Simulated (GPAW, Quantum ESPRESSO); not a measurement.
**Be (Im-3m): the Be K absorption edge**

Aim: the Be K edge of Be (Im-3m) by two routes, a Lanczos recursion (XSpectra) and a sum over empty bands (GPAW), to see which features are robust.

Calculated with Quantum ESPRESSO 7.5; core-hole supercells, plane-wave PAW LDA (first program; GPAW 26.7.0 follows as the second).

Report form: the programs' logs are mostly left out.

This is not the structure that Be takes at ambient pressure and room temperature (hexagonal, No. 194); it is a model or a phase of other conditions.

### 1. Set-up

The structure is cubic, space group Im-3m (No. 229). The conventional cell has a = 2.506 Å, b = 2.506 Å, c = 2.506 Å, α = 90.00°, β = 90.00°, γ = 90.00°. Nearest to Be lie 8 Be at 2.17 Å.

Structure file:

```cif
data_structure
_symmetry_space_group_name_H-M 'P 1'
_symmetry_Int_Tables_number 1
_cell_length_a 2.1705
_cell_length_b 2.1705
_cell_length_c 2.1705
_cell_angle_alpha 109.471
_cell_angle_beta 109.471
_cell_angle_gamma 109.471
_cell_volume 7.87
loop_
_atom_site_label
_atom_site_type_symbol
_atom_site_fract_x
_atom_site_fract_y
_atom_site_fract_z
_atom_site_occupancy
Be1 Be 0.00000 0.00000 0.00000 1
```

### 2. The field without a hole (Quantum ESPRESSO)

A plain self-consistent run shows whether there is a gap, which decides the set-up of the core-hole run.

The PAW data sets are made with ld1.x, with reconstruction data.

Input file scf.in:

```
&control
   calculation='scf', prefix='x', pseudo_dir='../pp', outdir='tmp', tprnfor=.true.
/
&system
   ibrav=0, nat=1, ntyp=1, nbnd=5
   ecutwfc=40, ecutrho=220
   occupations='smearing', smearing='mv', degauss=0.015
/
&electrons
   conv_thr=1.0e-08, electron_maxstep=120
   mixing_beta=0.5
/
ATOMIC_SPECIES
Be3 1.0 Be.lda-n-kjpaw.UPF
CELL_PARAMETERS angstrom
  -1.25312095 1.25312095 1.25312095
  1.25312095 -1.25312095 1.25312095
  1.25312095 1.25312095 -1.25312095
ATOMIC_POSITIONS crystal
Be3  0.00000000 0.00000000 0.00000000
K_POINTS automatic
15 15 15 0 0 0
```

Run with:

```
$ OMP_NUM_THREADS=1 mpirun --oversubscribe --bind-to none -np 4 pw.x -nk 4 -in scf.in > scf.out
```

Wall time 1.2 s (4 MPI ranks of Arm Neoverse V2, shared host); peak memory 0.04 GiB.

Absorbing atoms carry a label of their own (element plus a letter or digit), as the spectrum program needs them as separate species.

The mesh shows no gap, so the system is treated as a metal and the core electron is put at the Fermi level (neutral cell).

### 3. Spectrum without a core hole, Be atom 1 (Quantum ESPRESSO)

This cheap baseline ignores the attraction of the hole: it shows the absorber's empty states as they are in the ground state.

The absorber has 8 Be at 2.17 Å and 6 Be at 2.51 Å (cube and octahedron, as in bcc, site symmetry m-3m).

Input file xspectra.in:

```
&input_xspectra
   calculation='xanes_dipole', edge='K'
   prefix='x', outdir='tmp', xiabs=1, xe0=8.7045
   xonly_plot=.false., x_save_file='xanes.sav'
   xniter=3000, xcheck_conv=20, xerror=0.005
   xcoordcrys=.false., xepsilon(1)=1, xepsilon(2)=0, xepsilon(3)=0
/
&plot
   xnepoint=413, xemin=-10, xemax=45, terminator=.true., cut_occ_states=.true.
   xgamma=0.4
/
&pseudos
   filecore='../Be.wfc'
/
&cut_occ
   cut_desmooth=0.1, cut_stepl=0.05, cut_stepu=0.05, cut_ierror=1e-5
/
16 16 16 0 0 0
```

Run with:

```
$ OMP_NUM_THREADS=1 mpirun --oversubscribe --bind-to none -np 4 xspectra.x -nk 4 -in xspectra.in > xspectra.out
```

Run time: 16 s. Hardware: 4 MPI ranks; peak memory 0.27 GiB.

The Be K spectrum, Be atom 1, no core hole (energy from the energy zero of the input (xe0, at the border of filled and empty states); intensity scaled to a mean of 1 over the first 20 eV; the points at xe0, where the cut of filled states can leave a spike, are interpolated):

| E (eV) | intensity |
| --- | --- |
| -2.0 | 0.03 |
| -1.5 | 0.04 |
| -1.0 | 0.06 |
| -0.5 | 0.10 |
| 0.0 | 0.21 |
| 0.5 | 0.37 |
| 1.0 | 0.50 |
| 1.5 | 0.50 |
| 2.0 | 0.51 |
| 2.5 | 0.54 |
| 3.0 | 0.55 |
| 3.5 | 0.50 |
| 4.0 | 0.66 |
| 4.5 | 0.67 |
| 5.0 | 0.66 |
| 5.5 | 0.80 |
| 6.0 | 0.83 |
| 6.5 | 0.73 |
| 7.0 | 0.91 |
| 7.5 | 0.82 |
| 8.0 | 0.82 |
| 8.5 | 0.97 |
| 9.0 | 0.88 |
| 9.5 | 0.88 |
| 10.0 | 1.10 |
| 10.5 | 1.19 |
| 11.0 | 1.13 |
| 11.5 | 1.46 |
| 12.0 | 1.43 |
| 12.5 | 1.27 |
| 13.0 | 1.34 |
| 13.5 | 1.48 |
| 14.0 | 1.27 |
| 14.5 | 1.45 |
| 15.0 | 1.87 |
| 15.5 | 1.91 |
| 16.0 | 2.06 |
| 16.5 | 2.02 |
| 17.0 | 1.65 |
| 17.5 | 1.27 |
| 18.0 | 0.95 |
| 18.5 | 0.85 |
| 19.0 | 0.54 |
| 19.5 | 0.39 |
| 20.0 | 0.40 |
| 20.5 | 0.42 |
| 21.0 | 0.34 |
| 21.5 | 0.35 |
| 22.0 | 0.36 |
| 22.5 | 0.37 |
| 23.0 | 0.44 |
| 23.5 | 0.49 |
| 24.0 | 0.49 |
| 24.5 | 0.57 |
| 25.0 | 0.68 |
| 25.5 | 0.83 |
| 26.0 | 0.94 |
| 26.5 | 1.14 |
| 27.0 | 1.00 |
| 27.5 | 0.82 |
| 28.0 | 0.81 |
| 28.5 | 0.85 |
| 29.0 | 0.90 |
| 29.5 | 0.80 |
| 30.0 | 0.85 |
| 30.5 | 0.84 |
| 31.0 | 0.82 |
| 31.5 | 0.80 |
| 32.0 | 0.78 |

Main maxima below 24 eV (height): 2.8 eV (0.58), 7.1 eV (0.93), 8.6 eV (0.98), 10.3 eV (1.22), 11.6 eV (1.48), 13.5 eV (1.49) and 16.3 eV (2.07). A K edge sees empty p states on the absorber.

### 4. Another broadening

The final state's lifetime shortens with energy, so measured features broaden above the edge; the saved Lanczos coefficients are redrawn with a width that grows.

Input file xspectra_plot.in:

```
&input_xspectra
   calculation='xanes_dipole', edge='K'
   prefix='x', outdir='tmp', xiabs=1, xe0=8.7045
   xonly_plot=.true., x_save_file='xanes.sav'
   xniter=3000, xcheck_conv=20, xerror=0.005
   xcoordcrys=.false., xepsilon(1)=1, xepsilon(2)=0, xepsilon(3)=0
/
&plot
   xnepoint=413, xemin=-10, xemax=45, terminator=.true., cut_occ_states=.true.
   gamma_mode='variable', gamma_energy(1)=4, gamma_energy(2)=25, gamma_value(1)=0.3, gamma_value(2)=2.5
/
&pseudos
   filecore='../Be.wfc'
/
&cut_occ
   cut_desmooth=0.1, cut_stepl=0.05, cut_stepu=0.05, cut_ierror=1e-5
/
16 16 16 0 0 0
```

Run with:

```
$ OMP_NUM_THREADS=1 xspectra.x -in xspectra_plot.in > xspectra_plot.out
```

It took 21 s on 1 MPI rank; peak memory 0.33 GiB.

With a Lorentzian half width 0.3 eV up to 4 eV, rising linearly to 2.5 eV at 25 eV, the maxima are 0.9 eV (0.57), 2.8 eV (0.65), 4.2 eV (0.82), 5.8 eV (0.87), 7.1 eV (0.91) and 15.5 eV (1.58).

### 5. Supercell without a hole, the energy reference (Quantum ESPRESSO)

The photon energy needs a difference of total energies, so the cell and mesh of the coming hole run are first run without a hole.

Input file scf.in:

```
&control
   calculation='scf', prefix='x', pseudo_dir='../pp', outdir='tmp', tprnfor=.true.
/
&system
   ibrav=0, nat=15, ntyp=1, nbnd=19
   ecutwfc=40, ecutrho=220
   occupations='smearing', smearing='mv', degauss=0.015
/
&electrons
   conv_thr=1.5e-07, electron_maxstep=120
   mixing_beta=0.5
/
ATOMIC_SPECIES
Be 1.0 Be.lda-n-kjpaw.UPF
CELL_PARAMETERS angstrom
  3.75936285 -1.25312095 -3.75936285
  3.75936285 -3.75936285 1.25312095
  -3.75936285 -1.25312095 -3.75936285
ATOMIC_POSITIONS crystal
Be   0.00000000 0.00000000 0.00000000
Be   0.26666667 0.20000000 0.13333333
Be   0.53333333 0.40000000 0.26666667
Be   0.13333333 0.60000000 0.06666667
Be   0.80000000 0.60000000 0.40000000
Be   0.66666667 0.00000000 0.33333333
Be   0.06666667 0.80000000 0.53333333
Be   0.40000000 0.80000000 0.20000000
Be   0.93333333 0.20000000 0.46666667
Be   0.20000000 0.40000000 0.60000000
Be   0.46666667 0.60000000 0.73333333
Be   0.33333333 0.00000000 0.66666667
Be   0.73333333 0.80000000 0.86666667
Be   0.60000000 0.20000000 0.80000000
Be   0.86666667 0.40000000 0.93333333
K_POINTS automatic
6 6 6 0 0 0
```

Run with:

```
$ OMP_NUM_THREADS=1 mpirun --oversubscribe --bind-to none -np 4 pw.x -nk 4 -in scf.in > scf.out
```

Run time: 15 s. Hardware: 4 MPI ranks; peak memory 0.09 GiB.

Reference energy: -5959.759 eV with the cores included.

### 6. The atom with a core hole (Quantum ESPRESSO)

The frozen core must hold the hole, so the absorber gets a data set of its own.

Input file Be.lda-n-kjpaw-1sch.ld1.in:

```
&input
   title='Be', zed=4., rel=1, iswitch=3, dft='PZ',
   config='1s1 2s2 2p1'
/
&inputp
   file_pseudopw='Be.lda-n-kjpaw-1sch.UPF', author='',
   lpaw=.true.,
   pseudotype=3,
   lloc=-1,
   rcloc=0.9,
   which_augfun='PSQ',
   rmatch_augfun_nc=.true.,
   nlcc=.true.,
   new_core_ps=.true.,
   rcore=1.2,
   tm=.true.,
   zval=3,
   lgipaw_reconstruction=.true., use_paw_as_gipaw=.true.
/
4
2S  1  0  2.00  0.00  1.40  1.80  0.0
2S  2  0  0.00  6.50  1.40  1.80  0.0
2P  2  1  1.00  0.00  1.70  1.80  0.0
2P  2  1  0.00  6.30  1.70  1.80  0.0
```

Run with:

```
$ ld1.x < Be.lda-n-kjpaw-1sch.ld1.in > Be.lda-n-kjpaw-1sch.ld1.out
```

Run time: 0.61 s. Hardware: 1 MPI rank; peak memory 0.12 GiB.

Removing the core electron and adding it to the valence shell costs the free atom 117.7 eV.

### 7. Supercell with XCH, Be atom 1 (Quantum ESPRESSO)

The holes are 5.5 Å apart. The excited electron is kept in the cell, where it fills the lowest empty states and screens the hole.

scf.in: that of step 5 with these lines changed.

```diff
@@ -4,3 +4,3 @@
 &system
-   ibrav=0, nat=15, ntyp=1, nbnd=19
+   ibrav=0, nat=15, ntyp=2, nbnd=20
    ecutwfc=40, ecutrho=220
@@ -13,2 +13,3 @@
 ATOMIC_SPECIES
+Be0 1.0 Be.lda-n-kjpaw-1sch.UPF
 Be 1.0 Be.lda-n-kjpaw.UPF
@@ -19,3 +20,3 @@
 ATOMIC_POSITIONS crystal
-Be   0.00000000 0.00000000 0.00000000
+Be0  0.00000000 0.00000000 0.00000000
 Be   0.26666667 0.20000000 0.13333333
```

Run with:

```
$ OMP_NUM_THREADS=1 mpirun --oversubscribe --bind-to none -np 4 pw.x -nk 4 -in scf.in > scf.out
```

Elapsed: 17 s, on 4 MPI ranks; peak memory 0.09 GiB; 70 s of CPU time.

Energy with the hole: -5844.652 eV, cores included.

### 8. Spectrum with XCH, Be atom 1 (Quantum ESPRESSO)

The Lanczos recursion gives the spectrum without computing empty bands; each polarisation needs a run of its own on the full k mesh. xe0 is set between filled and empty states, and states below it are cut, here at the Fermi level, which holds the excited electron. The file of filecore holds the core orbital, taken from the hole-free data set.

xspectra.in: that of step 3 with these lines changed.

```diff
@@ -2,3 +2,3 @@
    calculation='xanes_dipole', edge='K'
-   prefix='x', outdir='tmp', xiabs=1, xe0=8.7045
+   prefix='x', outdir='tmp', xiabs=1, xe0=8.9926
    xonly_plot=.false., x_save_file='xanes.sav'
@@ -17,2 +17,2 @@
 /
-16 16 16 0 0 0
+8 8 8 0 0 0
```

xspectra_1.in, as its differences from xspectra.in of step 8:

```diff
@@ -5,3 +5,3 @@
    xniter=3000, xcheck_conv=20, xerror=0.005
-   xcoordcrys=.false., xepsilon(1)=1, xepsilon(2)=0, xepsilon(3)=0
+   xcoordcrys=.false., xepsilon(1)=0, xepsilon(2)=1, xepsilon(3)=0
 /
```

Run with:

```
$ OMP_NUM_THREADS=1 mpirun --oversubscribe --bind-to none -np 4 xspectra.x -nk 4 -in xspectra.in > xspectra.out
```

Elapsed: 5 min, on 4 MPI ranks; peak memory 0.1 GiB.

The Be K spectrum, Be atom 1, excited-electron core hole (neutral cell) (energy from the energy zero of the input (xe0, at the border of filled and empty states); intensity scaled to a mean of 1 over the first 20 eV; the points at xe0, where the cut of filled states can leave a spike, are interpolated):

| E (eV) | intensity |
| --- | --- |
| -2.0 | 0.06 |
| -1.4 | 0.09 |
| -0.8 | 0.15 |
| -0.2 | 0.41 |
| 0.4 | 0.83 |
| 1.0 | 0.94 |
| 1.6 | 0.97 |
| 2.2 | 0.96 |
| 2.8 | 1.06 |
| 3.4 | 1.16 |
| 4.0 | 1.26 |
| 4.6 | 1.30 |
| 5.2 | 1.21 |
| 5.8 | 1.15 |
| 6.4 | 1.15 |
| 7.0 | 1.14 |
| 7.6 | 1.20 |
| 8.2 | 1.22 |
| 8.8 | 1.29 |
| 9.4 | 1.42 |
| 10.0 | 1.51 |
| 10.6 | 1.56 |
| 11.2 | 1.43 |
| 11.8 | 1.16 |
| 12.4 | 1.09 |
| 13.0 | 1.07 |
| 13.6 | 1.07 |
| 14.2 | 1.08 |
| 14.8 | 1.01 |
| 15.4 | 0.91 |
| 16.0 | 0.77 |
| 16.6 | 0.66 |
| 17.2 | 0.52 |
| 17.8 | 0.41 |
| 18.4 | 0.29 |
| 19.0 | 0.22 |
| 19.6 | 0.21 |
| 20.2 | 0.22 |
| 20.8 | 0.24 |
| 21.4 | 0.27 |
| 22.0 | 0.33 |
| 22.6 | 0.36 |
| 23.2 | 0.44 |
| 23.8 | 0.52 |
| 24.4 | 0.64 |
| 25.0 | 0.83 |
| 25.6 | 0.86 |
| 26.2 | 0.76 |
| 26.8 | 0.69 |
| 27.4 | 0.62 |
| 28.0 | 0.64 |
| 28.6 | 0.64 |
| 29.2 | 0.60 |
| 29.8 | 0.58 |
| 30.4 | 0.55 |
| 31.0 | 0.56 |
| 31.6 | 0.53 |

Main maxima below 24 eV (height): 4.7 eV (1.30), 10.6 eV (1.56) and 14.3 eV (1.08). 

The total-energy difference is 115.11 eV. One term is added: -4.44 eV, since the hole is spin-paired here and a spin-polarised one costs that much less in the free atom (computed apart). The photon energy is then 110.67 eV. The tabulated edge of the element is 111.5 eV. The functional leaves an error in such absolute values: in the free atom LDA prices this hole 1.6 eV below PBE (computed apart), and PBE is itself good to a few eV.

### 9. Another broadening

xspectra_plot.in: that of step 4 with these lines changed.

```diff
@@ -2,3 +2,3 @@
    calculation='xanes_dipole', edge='K'
-   prefix='x', outdir='tmp', xiabs=1, xe0=8.7045
+   prefix='x', outdir='tmp', xiabs=1, xe0=8.9926
    xonly_plot=.true., x_save_file='xanes.sav'
@@ -17,2 +17,2 @@
 /
-16 16 16 0 0 0
+8 8 8 0 0 0
```

Run with:

```
$ OMP_NUM_THREADS=1 xspectra.x -in xspectra_plot.in > xspectra_plot.out
```

It took 11 s on 1 MPI rank; peak memory 0.06 GiB.

With a Lorentzian half width 0.3 eV up to 4 eV, rising linearly to 2.5 eV at 25 eV, the maxima are 1.6 eV (1.00), 4.6 eV (1.32) and 10.2 eV (1.38).

### 10. The field without a hole (GPAW)

The second program starts from its own ground state, on the same cell and functional.

Input file scf.py:

```python
import numpy as np
from ase import Atoms
from ase.parallel import parprint, paropen
from gpaw import GPAW, PW, FermiDirac, Mixer, MixerDif, setup_paths
from gpaw.test import gen
setup_paths.insert(0, '.')
gen('Be', name='nch1s', xcname='LDA', corehole=(1, 0, 0), write_xml=True)
from gpaw.mpi import world
world.barrier()

atoms = Atoms('Be',
    cell=[[-1.25312095, 1.25312095, 1.25312095],
     [1.25312095, -1.25312095, 1.25312095],
     [1.25312095, 1.25312095, -1.25312095]],
    scaled_positions=[[0, 0, 0]],
    pbc=True)
atoms.calc = calc = GPAW(legacy_gpaw=True, mode=PW(500), xc='LDA', setups={0: 'nch1s'},
    kpts={'size': (14, 14, 14), 'gamma': True}, occupations=FermiDirac(0.05),
    charge=0, mixer=Mixer(0.1, 5, 50), maxiter=150,
    convergence={'density': 0.0001}, txt='scf.txt')
energy = atoms.get_potential_energy() + calc.get_reference_energy()
ef = calc.get_fermi_level()
out = dict(energy=energy, fermi=ef, forces=atoms.get_forces().tolist())
parprint(f'all-electron energy {energy:.4f} eV, Fermi level {ef:.4f} eV')
ev = np.array([[calc.get_eigenvalues(k, s) for k in range(len(calc.get_ibz_k_points()))] for s in range(calc.get_number_of_spins())])
out['homo'], out['lumo'], out['counts'] = ev[ev < ef].max(), ev[ev > ef].min(), sorted(set((ev < ef).sum((0, 2)).tolist()))
out['filled'] = (ev[:, 0] < ef).sum(1).tolist()
import json
with paropen('out.json', 'w') as f:
    json.dump(out, f)
```

Run with:

```
$ OMP_NUM_THREADS=1 mpirun -n 4 gpaw python scf.py
```

The mesh shows no gap, so the system is treated as a metal and the core electron is put at the Fermi level (neutral cell).

### 11. Spectrum without a core hole, Be atom 1 (GPAW)

This cheap baseline ignores the attraction of the hole: it shows the absorber's empty states as they are in the ground state. The data set with a hole of occupation 0 only carries the core orbital.

Input file xas.py:

```python
import numpy as np
from ase import Atoms
from ase.parallel import parprint, paropen
from gpaw import GPAW, PW, FermiDirac, Mixer, MixerDif, setup_paths
from gpaw.test import gen
setup_paths.insert(0, '.')
gen('Be', name='nch1s', xcname='LDA', corehole=(1, 0, 0), write_xml=True)
from gpaw.mpi import world
world.barrier()

atoms = Atoms('Be',
    cell=[[-1.25312095, 1.25312095, 1.25312095],
     [1.25312095, -1.25312095, 1.25312095],
     [1.25312095, 1.25312095, -1.25312095]],
    scaled_positions=[[0, 0, 0]],
    pbc=True)
atoms.calc = calc = GPAW(legacy_gpaw=True, mode=PW(500), xc='LDA', setups={0: 'nch1s'},
    kpts={'size': (19, 19, 19), 'gamma': True}, occupations=FermiDirac(0.1),
    charge=0, mixer=Mixer(0.1, 5, 50), maxiter=150,
    convergence={'density': 0.0001}, txt='scf.txt')
energy = atoms.get_potential_energy() + calc.get_reference_energy()
ef = calc.get_fermi_level()
out = dict(energy=energy, fermi=ef, forces=atoms.get_forces().tolist())
parprint(f'all-electron energy {energy:.4f} eV, Fermi level {ef:.4f} eV')
ev = np.array([[calc.get_eigenvalues(k, s) for k in range(len(calc.get_ibz_k_points()))] for s in range(calc.get_number_of_spins())])
out['homo'], out['lumo'], out['counts'] = ev[ev < ef].max(), ev[ev > ef].min(), sorted(set((ev < ef).sum((0, 2)).tolist()))
out['filled'] = (ev[:, 0] < ef).sum(1).tolist()

from ase.units import Ha
from gpaw.xas import dipole_matrix_elements
nb = int(calc.get_number_of_electrons() / 2) + 8
top = nb
nscf = calc.fixed_density(kpts={'size': (17, 17, 17), 'gamma': True},
    convergence={'eigenstates': 1.0}, txt='nscf.txt')
nscf.diagonalize_full_hamiltonian(nbands=nb)
cell = atoms.cell.array
ops = [cell.T @ U.T @ np.linalg.inv(cell.T) for U in nscf.wfs.kd.symmetry.op_scc]
E = np.arange(-25, 34, 0.1)
fwhm = np.interp(E, [4, 25], [0.9, 3.5])
Y, X, zero, highest = 0, 0, 1e9, 1e9
for spin in range(nscf.get_number_of_spins()):
    wfs = nscf.wfs
    A = dipole_matrix_elements(wfs.setups[0])
    eps = np.zeros((wfs.kd.nibzkpts, nb))
    d = np.zeros((3, A.shape[1], wfs.kd.nibzkpts, nb), complex)
    for kpt in wfs.kpt_u:
        if kpt.s == spin and 0 in kpt.P_ani:
            eps[kpt.k] = kpt.eps_n * Ha
            d[:, :, kpt.k] = (kpt.weight * wfs.nspins / 2) ** 0.5 * np.inner(A, kpt.P_ani[0])
    world.sum(eps)
    world.sum(d)
    T = np.einsum('amkn,bmkn->abkn', d, d.conj()).real
    T = sum(np.einsum('ai,ijkn,bj->abkn', R, T, R) for R in ops) / len(ops)
    empty = eps > ef
    zero, highest = min(zero, eps[empty].min()), min(highest, eps[:, top - 1].min())
    lines = [(eps, T, empty)] if spin == 0 else lines + [(eps, T, empty)]
for eps, T, empty in lines:
    f = np.einsum('aakn->akn', T).reshape(3, -1)
    x = eps.ravel() - zero
    w = np.interp(x, E, fwhm) / 2.35482
    g = np.exp(-0.5 * ((E[:, None] - x) / w) ** 2) / (w * (2 * np.pi) ** 0.5)
    Y = Y + (f * empty.ravel()) @ g.T
    X = X + (f * ~empty.ravel()) @ g.T
out.update(E=E.round(2).tolist(), xas=Y.tolist(), xes=X.tolist(), zero=zero, valid=highest - zero, nk=len(eps), nb=nb)
for i in range(0, len(E), 10):
    parprint(f'{E[i]:7.2f}', *(f'{v:10.3e}' for v in Y[:, i]))
import json
with paropen('out.json', 'w') as f:
    json.dump(out, f)
```

Run with:

```
$ OMP_NUM_THREADS=1 mpirun -n 4 gpaw python xas.py
```

The Be K spectrum, Be atom 1, no core hole (energy from the lowest empty level; intensity scaled to a mean of 1 over the first 20 eV):

| E (eV) | intensity |
| --- | --- |
| -2.00 | 0.00 |
| -1.25 | 0.00 |
| -0.50 | 0.07 |
| 0.25 | 0.44 |
| 1.00 | 0.61 |
| 1.75 | 0.62 |
| 2.50 | 0.58 |
| 3.25 | 0.63 |
| 4.00 | 0.63 |
| 4.75 | 0.86 |
| 5.50 | 0.79 |
| 6.25 | 0.91 |
| 7.00 | 0.86 |
| 7.75 | 0.90 |
| 8.50 | 0.90 |
| 9.25 | 0.96 |
| 10.00 | 1.09 |
| 10.75 | 1.26 |
| 11.50 | 1.36 |
| 12.25 | 1.35 |
| 13.00 | 1.31 |
| 13.75 | 1.37 |
| 14.50 | 1.56 |
| 15.25 | 1.76 |
| 16.00 | 1.77 |
| 16.75 | 1.51 |
| 17.50 | 1.11 |
| 18.25 | 0.74 |
| 19.00 | 0.48 |
| 19.75 | 0.33 |
| 20.50 | 0.27 |
| 21.25 | 0.26 |
| 22.00 | 0.28 |
| 22.75 | 0.32 |
| 23.50 | 0.37 |
| 24.25 | 0.45 |
| 25.00 | 0.54 |
| 25.75 | 0.61 |
| 26.50 | 0.65 |
| 27.25 | 0.65 |
| 28.00 | 0.62 |
| 28.75 | 0.60 |
| 29.50 | 0.57 |

Main maxima below 24 eV (height): 1.4 eV (0.71), 4.9 eV (0.88), 6.4 eV (0.92), 11.7 eV (1.36) and 15.6 eV (1.80). 

The same matrix elements for filled bands give the Be K emission of Be atom 1 (ground-state approximation; energy from the lowest empty level, largest value 1):

| E (eV) | emission |
| --- | --- |
| -24.00 | 0.00 |
| -23.25 | 0.00 |
| -22.50 | 0.00 |
| -21.75 | 0.00 |
| -21.00 | 0.00 |
| -20.25 | 0.00 |
| -19.50 | 0.00 |
| -18.75 | 0.00 |
| -18.00 | 0.00 |
| -17.25 | 0.00 |
| -16.50 | 0.00 |
| -15.75 | 0.00 |
| -15.00 | 0.00 |
| -14.25 | 0.00 |
| -13.50 | 0.00 |
| -12.75 | 0.00 |
| -12.00 | 0.01 |
| -11.25 | 0.04 |
| -10.50 | 0.09 |
| -9.75 | 0.15 |
| -9.00 | 0.23 |
| -8.25 | 0.32 |
| -7.50 | 0.40 |
| -6.75 | 0.55 |
| -6.00 | 0.70 |
| -5.25 | 0.99 |
| -4.50 | 0.98 |
| -3.75 | 0.82 |
| -3.00 | 0.72 |
| -2.25 | 0.45 |
| -1.50 | 0.39 |
| -0.75 | 0.23 |
| 0.00 | 0.18 |
| 0.75 | 0.01 |
| 1.50 | 0.00 |
| 2.25 | 0.00 |
| 3.00 | 0.00 |

Emission maxima: -5.2 eV (1.00).

### 12. Reference energy of the supercell (GPAW)

Total energies of two programs can't be mixed, so the cell and mesh of GPAW's hole run get a reference energy of their own.

scf.py: that of step 10 with these lines changed.

```diff
@@ -10,10 +10,24 @@
 
-atoms = Atoms('Be',
-    cell=[[-1.25312095, 1.25312095, 1.25312095],
-     [1.25312095, -1.25312095, 1.25312095],
-     [1.25312095, 1.25312095, -1.25312095]],
-    scaled_positions=[[0, 0, 0]],
+atoms = Atoms('Be15',
+    cell=[[3.75936285, -1.25312095, -3.75936285],
+     [3.75936285, -3.75936285, 1.25312095],
+     [-3.75936285, -1.25312095, -3.75936285]],
+    scaled_positions=[[0, 0, 0],
+     [0.26666667, 0.2, 0.13333333],
+     [0.53333333, 0.4, 0.26666667],
+     [0.13333333, 0.6, 0.06666667],
+     [0.8, 0.6, 0.4],
+     [0.66666667, 0, 0.33333333],
+     [0.06666667, 0.8, 0.53333333],
+     [0.4, 0.8, 0.2],
+     [0.93333333, 0.2, 0.46666667],
+     [0.2, 0.4, 0.6],
+     [0.46666667, 0.6, 0.73333333],
+     [0.33333333, 0, 0.66666667],
+     [0.73333333, 0.8, 0.86666667],
+     [0.6, 0.2, 0.8],
+     [0.86666667, 0.4, 0.93333333]],
     pbc=True)
 atoms.calc = calc = GPAW(legacy_gpaw=True, mode=PW(500), xc='LDA', setups={0: 'nch1s'},
-    kpts={'size': (14, 14, 14), 'gamma': True}, occupations=FermiDirac(0.05),
+    kpts={'size': (6, 6, 6), 'gamma': True}, occupations=FermiDirac(0.1),
     charge=0, mixer=Mixer(0.1, 5, 50), maxiter=150,
```

Run with:

```
$ OMP_NUM_THREADS=1 mpirun -n 4 gpaw python scf.py
```

Reference energy: -5959.174 eV with the cores included.

(Part 1 of 2 ends here.)

[Logs are printed without paths, hosts, clocks, repeated set-up lines and the standing remarks that a program may print on its own settings, such as how far it seeks lower states.]

[Hosts, paths, dates, database ids (printed as entryN), source tags and the programs' standing remarks are cut or masked in the printed files.]

[Lists of maxima count a maximum above −3 eV only where it reaches 4 % of the highest in the window and stands out from its surroundings by 2 % of it (1.5 % where it reaches 55 %); shoulders and weaker maxima are passed over, and of the rest the first, up to two pre-edge ones and the few strongest are named.]
